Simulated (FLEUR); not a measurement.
# Magnetic state of FeS2 (Marcasite) from several starts, part 3 of 3

Wanted: the moments of FeS2 (Marcasite) and the energy of each order that was tried.

FLEUR MaX-R8.1; PBE with U = 4.5 eV on Fe d; all-electron FLAPW, Dirac cores, scalar-relativistic bands.

So far, largest spin moment in the muffin-tin sphere (μB): step 2 (order 1, typed as ferro ++) 2.15; step 3 (run 2 (antiferro q=(1/2,0,0) +-+-)) 2.14; step 4 (run 3 (antiferro +-)) 2.98.

**5. Order 4, typed as antiferro q=(0,1/2,0) +-+-**

An opposed order shows whether neighbours prefer unlike signs.

This order needs a doubled cell of 12 atoms. The mesh is halved along the doubled vector, so that both cells sample the same points. The k list default-1 (kpts.xml, not shown) is a Γ-centred 6×2×8 mesh.

inp.xml

```
<?xml version="1.0" encoding="UTF-8" standalone="no"?>
<fleurInput fleurInputVersion="0.39">
   <comment>
      FeS2
   </comment>
   <calculationSetup>
      <cutoffs Kmax="3.92" Gmax="11.8" GmaxXC="11.8" numbands="0"/>
      <scfLoop itmax="120" minDistance="0.0001" maxIterBroyd="15" imix="Anderson" alpha="0.05" precondParam="0.0" spinf="2.0" sdNocoIR="T"/>
      <coreElectrons ctail="T" frcor="F" kcrel="0" coretail_lmax="0"/>
      <xcFunctional name="pbe" relativisticCorrections="F"/>
      <magnetism jspins="2"/>
      <soc l_soc="F" theta="0.0" phi="0.0" spav="F"/>
      <expertModes spex="0" secvar="F"/>
      <geometryOptimization l_f="F" forcealpha="1.0" forcemix="BFGS" epsdisp="0.00001" epsforce="0.00001"/>
      <ldaU l_linMix="F" mixParam="0.05" spinf="1.0"/>
   </calculationSetup>
   <cell>
      <bzIntegration valenceElectrons="112.0" mode="hist" fermiSmearingEnergy="0.00183747">
         <kPointListSelection listName="default-1"/>
         <xi:include xmlns:xi="http://www.w3.org/2001/XInclude" href="kpts.xml"> </xi:include>
      </bzIntegration>
      <xi:include xmlns:xi="http://www.w3.org/2001/XInclude" href="sym.xml"> </xi:include>
      <bulkLattice scale="1.0">
         <bravaisMatrix>
            <row-1>    8.3990767333971608     0.0000000000000000     0.0000000000000000</row-1>
            <row-2>    0.0000000000000000    20.5020166710103169     0.0000000000000000</row-2>
            <row-3>    0.0000000000000000     0.0000000000000000     6.3993685483454401</row-3>
         </bravaisMatrix>
      </bulkLattice>
   </cell>
   <atomSpecies>
      <species name="Iron (Fe) 4.000" element="Fe" atomicNumber="26">
         <mtSphere radius="2.09" gridPoints="691" logIncrement="0.017"/>
         <atomicCutoffs lmax="8" lnonsphr="6"/>
         <electronConfig flipSpins="F">
            <coreConfig>(1s1/2) (2s1/2) (2p1/2) (2p3/2)</coreConfig>
            <valenceConfig>(3s1/2) (3p1/2) (3p3/2) (4s1/2) (3d3/2) (3d5/2)</valenceConfig>
            <stateOccupation state="(3d3/2)" spinUp="2.0" spinDown="0.4"/>
            <stateOccupation state="(3d5/2)" spinUp="3.0" spinDown="0.6"/>
         </electronConfig>
         <energyParameters s="4" p="4" d="3" f="4"/>
         <ldaU l="2" U="4.5" J="0.0" l_amf="F"/>
         <lo type="SCLO" l="0" n="3" eDeriv="0"/>
         <lo type="SCLO" l="1" n="3" eDeriv="0"/>
      </species>
      <species name="Iron (Fe) -4.000" element="Fe" atomicNumber="26">
         <mtSphere radius="2.09" gridPoints="691" logIncrement="0.017"/>
         <atomicCutoffs lmax="8" lnonsphr="6"/>
         <electronConfig flipSpins="F">
            <coreConfig>(1s1/2) (2s1/2) (2p1/2) (2p3/2)</coreConfig>
            <valenceConfig>(3s1/2) (3p1/2) (3p3/2) (4s1/2) (3d3/2) (3d5/2)</valenceConfig>
            <stateOccupation state="(3d3/2)" spinUp="0.4" spinDown="2.0"/>
            <stateOccupation state="(3d5/2)" spinUp="0.6" spinDown="3.0"/>
         </electronConfig>
         <energyParameters s="4" p="4" d="3" f="4"/>
         <ldaU l="2" U="4.5" J="0.0" l_amf="F"/>
         <lo type="SCLO" l="0" n="3" eDeriv="0"/>
         <lo type="SCLO" l="1" n="3" eDeriv="0"/>
      </species>
      <species name="Sulfur (S)" element="S" atomicNumber="16">
         <mtSphere radius="2.04" gridPoints="675" logIncrement="0.017"/>
         <atomicCutoffs lmax="8" lnonsphr="6"/>
         <electronConfig flipSpins="F">
            <coreConfig>(1s1/2) (2s1/2) (2p1/2) (2p3/2)</coreConfig>
            <valenceConfig>(3s1/2) (3p1/2) (3p3/2)</valenceConfig>
            <stateOccupation state="(3p1/2)" spinUp="0.666667" spinDown="0.666667"/>
            <stateOccupation state="(3p3/2)" spinUp="1.333333" spinDown="1.333333"/>
         </electronConfig>
         <energyParameters s="3" p="3" d="3" f="4"/>
      </species>
   </atomSpecies>
   <atomGroups>
      <atomGroup species="Iron (Fe) 4.000">
         <relPos label="                   1">.0000000000 .0000000000 .0000000000</relPos>
         <relPos label="                   3">1.000/2.000 1.000/4.000 1.000/2.000</relPos>
         <force calculate="T" relaxXYZ="TTT"/>
      </atomGroup>
      <atomGroup species="Iron (Fe) -4.000">
         <relPos label="                   2">.0000000000 1.000/2.000 .0000000000</relPos>
         <relPos label="                   4">1.000/2.000 -1.000/4.000 1.000/2.000</relPos>
         <force calculate="T" relaxXYZ="TTT"/>
      </atomGroup>
      <atomGroup species="Sulfur (S)">
         <relPos label="                   5">.2004000000 .1893500000 .0000000000</relPos>
         <relPos label="                   9">-.2996000000 .0606500000 1.000/2.000</relPos>
         <force calculate="T" relaxXYZ="TTT"/>
      </atomGroup>
      <atomGroup species="Sulfur (S)">
         <relPos label="                   6">.2004000000 -.3106500000 .0000000000</relPos>
         <relPos label="                  10">-.2996000000 -.4393500000 1.000/2.000</relPos>
         <force calculate="T" relaxXYZ="TTT"/>
      </atomGroup>
      <atomGroup species="Sulfur (S)">
         <relPos label="                   7">-.2004000000 .3106500000 .0000000000</relPos>
         <relPos label="                  12">.2996000000 -.0606500000 1.000/2.000</relPos>
         <force calculate="T" relaxXYZ="TTT"/>
      </atomGroup>
      <atomGroup species="Sulfur (S)">
         <relPos label="                   8">-.2004000000 -.1893500000 .0000000000</relPos>
         <relPos label="                  11">.2996000000 .4393500000 1.000/2.000</relPos>
         <force calculate="T" relaxXYZ="TTT"/>
      </atomGroup>
   </atomGroups>
   <output dos="F" band="F" slice="F">
      <bandDOS minEnergy="-.5*Htr" maxEnergy="0.5*Htr" sigma="0.015" storeEVData="T"/>
      <plotting iplot="0" polar="F">
         <plot TwoD="T" vec1="  1.0  0.0  0.0" vec2="  0.0  1.0  0.0" vec3="  0.0  0.0  1.0" zero="  0.0  0.0  0.0" file="plot"/>
      </plotting>
      <moessbauerParams electricFieldGradient="F" isomerShift="F" coreHyperfine="F" valenceHyperfine="F"/>
   </output>
</fleurInput>
```

crystal.txt

```
FeS2
&input film=F cartesian=F /
4.44460000000  0.00000000000  0.00000000000
0.00000000000  10.84920000000  0.00000000000
0.00000000000  0.00000000000  3.38640000000
1.8897261246
1.0 1.0 1.0

12
26 0.00000000000  0.00000000000  0.00000000000 : 4.000
26 0.00000000000  0.50000000000  0.00000000000 : -4.000
26 0.50000000000  0.25000000000  0.50000000000 : 4.000
26 0.50000000000  0.75000000000  0.50000000000 : -4.000
16 0.20040000000  0.18935000000  0.00000000000
16 0.20040000000  0.68935000000  0.00000000000
16 0.79960000000  0.31065000000  0.00000000000
16 0.79960000000  0.81065000000  0.00000000000
16 0.70040000000  0.06065000000  0.50000000000
16 0.70040000000  0.56065000000  0.50000000000
16 0.29960000000  0.43935000000  0.50000000000
16 0.29960000000  0.93935000000  0.50000000000

&kpt div1=6 div2=2 div3=8 gamma=T /
```

The run is started by

```bash
$ OMP_NUM_THREADS=1 inpgen -f crystal.txt > inpgen.log  # inp.xml is then edited as shown
$ OMP_NUM_THREADS=1 mpirun -n 4 fleur_MPI > fleur.log
```

The program printed:

```text
[banner, memory and clock lines left out]
Welcome to FLEUR        (www.flapw.de)
      MaX-Release 8.1          (www.max-centre.eu)

 ========== k-point set info ==========
 Selected k-point list: default-1
 k-point list type: mesh
 6 x 2 x 8
 Number of k points: 40

 [... set-up left out ...]
 no density matrix found ... skipping LDA+U
 Reset of history
 Iteration:     1   Distance:      30.83131572 me/bohr^3
 Iteration:     2   Distance:      18.75541459 me/bohr^3
 Iteration:     3   Distance:      17.30763544 me/bohr^3
 Iteration:     4   Distance:       9.12404229 me/bohr^3
[...]
[... left out ...]
            <freeEnergy value="-8284.2995970021"/>
            <extrapolationTo0K value="-8284.2988102922"/>
         </totalEnergy>
         [... left out ...]
         <ldaUDensityMatrixConvergence>
            <distance spin="1" distance="0.001034"/>
            <distance spin="2" distance="0.001002"/>
         </ldaUDensityMatrixConvergence>
         <densityConvergence units="me/bohr^3">
            <chargeDensity spin="1" distance="0.0044624323"/>
            <chargeDensity spin="2" distance="0.0043314718"/>
            <overallChargeDensity distance="0.0060226333"/>
            <spinDensity distance="0.0064091956"/>
         </densityConvergence>
      </iteration>
```

The job ended after 58 min (4 MPI ranks of Arm Neoverse V1, shared host; peak memory 0.85 GiB).

The run was cut off at its time limit.

After 81 cycles the density distance stands at 0.0064 me/bohr³, above the threshold of 0.0001.

**6. Start 5: no spin polarisation**

A spinless run shows what the cell costs with no moments; under a U that can hold a penalty on part-filled orbitals beside the lost exchange.

The k list default-1 (kpts.xml, not shown) is a Γ-centred 6×4×8 mesh.

inp.xml

```
<?xml version="1.0" encoding="UTF-8" standalone="no"?>
<fleurInput fleurInputVersion="0.39">
   <comment>
      FeS2
   </comment>
   <calculationSetup>
      <cutoffs Kmax="3.92" Gmax="11.8" GmaxXC="11.8" numbands="0"/>
      <scfLoop itmax="120" minDistance="0.0001" maxIterBroyd="15" imix="Anderson" alpha="0.05" precondParam="0.0" spinf="2.0" sdNocoIR="T"/>
      <coreElectrons ctail="T" frcor="F" kcrel="0" coretail_lmax="0"/>
      <xcFunctional name="pbe" relativisticCorrections="F"/>
      <magnetism jspins="1"/>
      <soc l_soc="F" theta="0.0" phi="0.0" spav="F"/>
      <expertModes spex="0" secvar="F"/>
      <geometryOptimization l_f="F" forcealpha="1.0" forcemix="BFGS" epsdisp="0.00001" epsforce="0.00001"/>
      <ldaU l_linMix="F" mixParam="0.05" spinf="1.0"/>
   </calculationSetup>
   <cell>
      <bzIntegration valenceElectrons="56.0" mode="hist" fermiSmearingEnergy="0.00183747">
         <kPointListSelection listName="default-1"/>
         <xi:include xmlns:xi="http://www.w3.org/2001/XInclude" href="kpts.xml"> </xi:include>
      </bzIntegration>
      <xi:include xmlns:xi="http://www.w3.org/2001/XInclude" href="sym.xml"> </xi:include>
      <bulkLattice scale="1.0">
         <bravaisMatrix>
            <row-1>    8.3990767333971608     0.0000000000000000     0.0000000000000000</row-1>
            <row-2>    0.0000000000000000    10.2510083355051584     0.0000000000000000</row-2>
            <row-3>    0.0000000000000000     0.0000000000000000     6.3993685483454401</row-3>
         </bravaisMatrix>
      </bulkLattice>
   </cell>
   <atomSpecies>
      <species name="Iron (Fe)" element="Fe" atomicNumber="26">
         <mtSphere radius="2.09" gridPoints="691" logIncrement="0.017"/>
         <atomicCutoffs lmax="8" lnonsphr="6"/>
         <electronConfig flipSpins="F">
            <coreConfig>(1s1/2) (2s1/2) (2p1/2) (2p3/2)</coreConfig>
            <valenceConfig>(3s1/2) (3p1/2) (3p3/2) (4s1/2) (3d3/2) (3d5/2)</valenceConfig>
            <stateOccupation state="(3d3/2)" spinUp="1.200000" spinDown="1.200000"/>
            <stateOccupation state="(3d5/2)" spinUp="1.800000" spinDown="1.800000"/>
         </electronConfig>
         <energyParameters s="4" p="4" d="3" f="4"/>
         <ldaU l="2" U="4.5" J="0.0" l_amf="F"/>
         <lo type="SCLO" l="0" n="3" eDeriv="0"/>
         <lo type="SCLO" l="1" n="3" eDeriv="0"/>
      </species>
      <species name="Sulfur (S)" element="S" atomicNumber="16">
         <mtSphere radius="2.04" gridPoints="675" logIncrement="0.017"/>
         <atomicCutoffs lmax="8" lnonsphr="6"/>
         <electronConfig flipSpins="F">
            <coreConfig>(1s1/2) (2s1/2) (2p1/2) (2p3/2)</coreConfig>
            <valenceConfig>(3s1/2) (3p1/2) (3p3/2)</valenceConfig>
            <stateOccupation state="(3p1/2)" spinUp="0.666667" spinDown="0.666667"/>
            <stateOccupation state="(3p3/2)" spinUp="1.333333" spinDown="1.333333"/>
         </electronConfig>
         <energyParameters s="3" p="3" d="3" f="4"/>
      </species>
   </atomSpecies>
   <atomGroups>
      <atomGroup species="Iron (Fe)">
         <relPos label="                   1">.0000000000 .0000000000 .0000000000</relPos>
         <relPos label="                   2">1.000/2.000 1.000/2.000 1.000/2.000</relPos>
         <force calculate="T" relaxXYZ="TTT"/>
      </atomGroup>
      <atomGroup species="Sulfur (S)">
         <relPos label="                   3">.2004000000 .3787000000 .0000000000</relPos>
         <relPos label="                   4">-.2004000000 -.3787000000 .0000000000</relPos>
         <relPos label="                   5">-.2996000000 .1213000000 1.000/2.000</relPos>
         <relPos label="                   6">.2996000000 -.1213000000 1.000/2.000</relPos>
         <force calculate="T" relaxXYZ="TTT"/>
      </atomGroup>
   </atomGroups>
   <output dos="F" band="F" slice="F">
      <bandDOS minEnergy="-.5*Htr" maxEnergy="0.5*Htr" sigma="0.015" storeEVData="T"/>
      <plotting iplot="0" polar="F">
         <plot TwoD="T" vec1="  1.0  0.0  0.0" vec2="  0.0  1.0  0.0" vec3="  0.0  0.0  1.0" zero="  0.0  0.0  0.0" file="plot"/>
      </plotting>
      <moessbauerParams electricFieldGradient="F" isomerShift="F" coreHyperfine="F" valenceHyperfine="F"/>
   </output>
</fleurInput>
```

crystal.txt

```
FeS2
&input film=F cartesian=F /
4.44460000000  0.00000000000  0.00000000000
0.00000000000  5.42460000000  0.00000000000
0.00000000000  0.00000000000  3.38640000000
1.8897261246
1.0 1.0 1.0

6
26 0.00000000000  0.00000000000  0.00000000000
26 0.50000000000  0.50000000000  0.50000000000
16 0.20040000000  0.37870000000  0.00000000000
16 0.79960000000  0.62130000000  0.00000000000
16 0.70040000000  0.12130000000  0.50000000000
16 0.29960000000  0.87870000000  0.50000000000

&kpt div1=6 div2=4 div3=8 gamma=T /
```

The program printed:

```text
[banner, memory and clock lines left out]
Welcome to FLEUR        (www.flapw.de)
      MaX-Release 8.1          (www.max-centre.eu)

 ========== k-point set info ==========
 Selected k-point list: default-1
 k-point list type: mesh
 6 x 4 x 8
 Number of k points: 60

 [... set-up left out ...]
 no density matrix found ... skipping LDA+U
 Reset of history
 Iteration:     1   Distance:      25.43989441 me/bohr^3
 Iteration:     2   Distance:      26.72494965 me/bohr^3
 Iteration:     3   Distance:      24.24913511 me/bohr^3
 Iteration:     4   Distance:      22.91826842 me/bohr^3
[...]
<sumOfEigenvalues value="    -2354.0757591125">
               <coreElectrons value="-2330.0662322103"/>
               <valenceElectrons value="-24.0095269022"/>
            </sumOfEigenvalues>
         [... left out ...]
            <freeEnergy value="-4142.1841786742"/>
            <extrapolationTo0K value="-4142.1841786742"/>
         </totalEnergy>
         [... left out ...]
         <ldaUDensityMatrixConvergence>
            <distance spin="1" distance="0.000007"/>
         </ldaUDensityMatrixConvergence>
         <densityConvergence units="me/bohr^3">
            <chargeDensity spin="1" distance="0.0000856772"/>
         </densityConvergence>
      </iteration>
```

Wall time 57 s (4 MPI ranks); peak memory 0.26 GiB; 3.8 min of CPU time.

This step gave:

```
free energy                                                       : -112714.5736 eV
program's band gap on this mesh (in a metal only a level spacing) : 1.499 eV
final state                                                       : non-magnetic (no spin polarisation)
```

It lies 392 meV a seeded atom under the first start (under a U so large a difference can come mostly from another filling of the orbitals).

**7. Ranking**

Free energies are divided by the number of seeded atoms, so that cells of unlike size compare. Wavevectors q in the names are fractions of the primitive cell's reciprocal vectors.

Orders:

```
                     start                                  final state  typed order kept  energy over the lowest (meV a seeded atom)  largest sphere moment (μB)  net moment (μB a primitive cell)  mesh matched  CPU time (s)
                  ferro ++  ferromagnetic, with opposed induced moments               yes                                       392.1                       2.152                              3.98           yes           836
antiferro q=(1/2,0,0) +-+-                            antiferromagnetic               yes                                       469.3                       2.141                                 0           yes          9295
              antiferro +-                            antiferromagnetic               yes                                       335.7                       2.981                                 0           yes          1074
      no spin polarisation                                 non-magnetic                 -                                           0                           0                                 0           yes         228.6
```

Eigenvalues of the occupation matrices of the first corrected atom:

```
                     start             majority spin             minority spin
                  ferro ++  0.89 0.84 0.83 0.83 0.66  0.75 0.71 0.22 0.19 0.04
antiferro q=(1/2,0,0) +-+-  0.89 0.84 0.83 0.83 0.64  0.72 0.72 0.22 0.20 0.06
              antiferro +-  0.90 0.89 0.88 0.88 0.86  0.72 0.24 0.24 0.19 0.07
```

**8. Outcome**

| Item | Value |
| --- | --- |
| moments, largest by run | 2.15, 2.14, 2.98, 0 μB |
| spread of the energies | 469 meV a seeded atom |

The lowest run carries no moments; the runs that keep them are states of higher spin and lie above it. Their differences are no exchange energies.

[Logs and program files are shortened in this print: banners, set-up blocks, solver, clock and traceback lines can be left out without a mark of their own.]

[Logs are printed without paths, hosts, clocks, repeated set-up lines and the standing remarks that a program may print on its own settings, such as how far it seeks lower states.]

[Hosts, paths, dates, database ids (printed as entryN), source tags and the programs' standing remarks are cut or masked in the printed files.]

[Where a cell is said to come from a database of computed structures, the database is the Materials Project.]
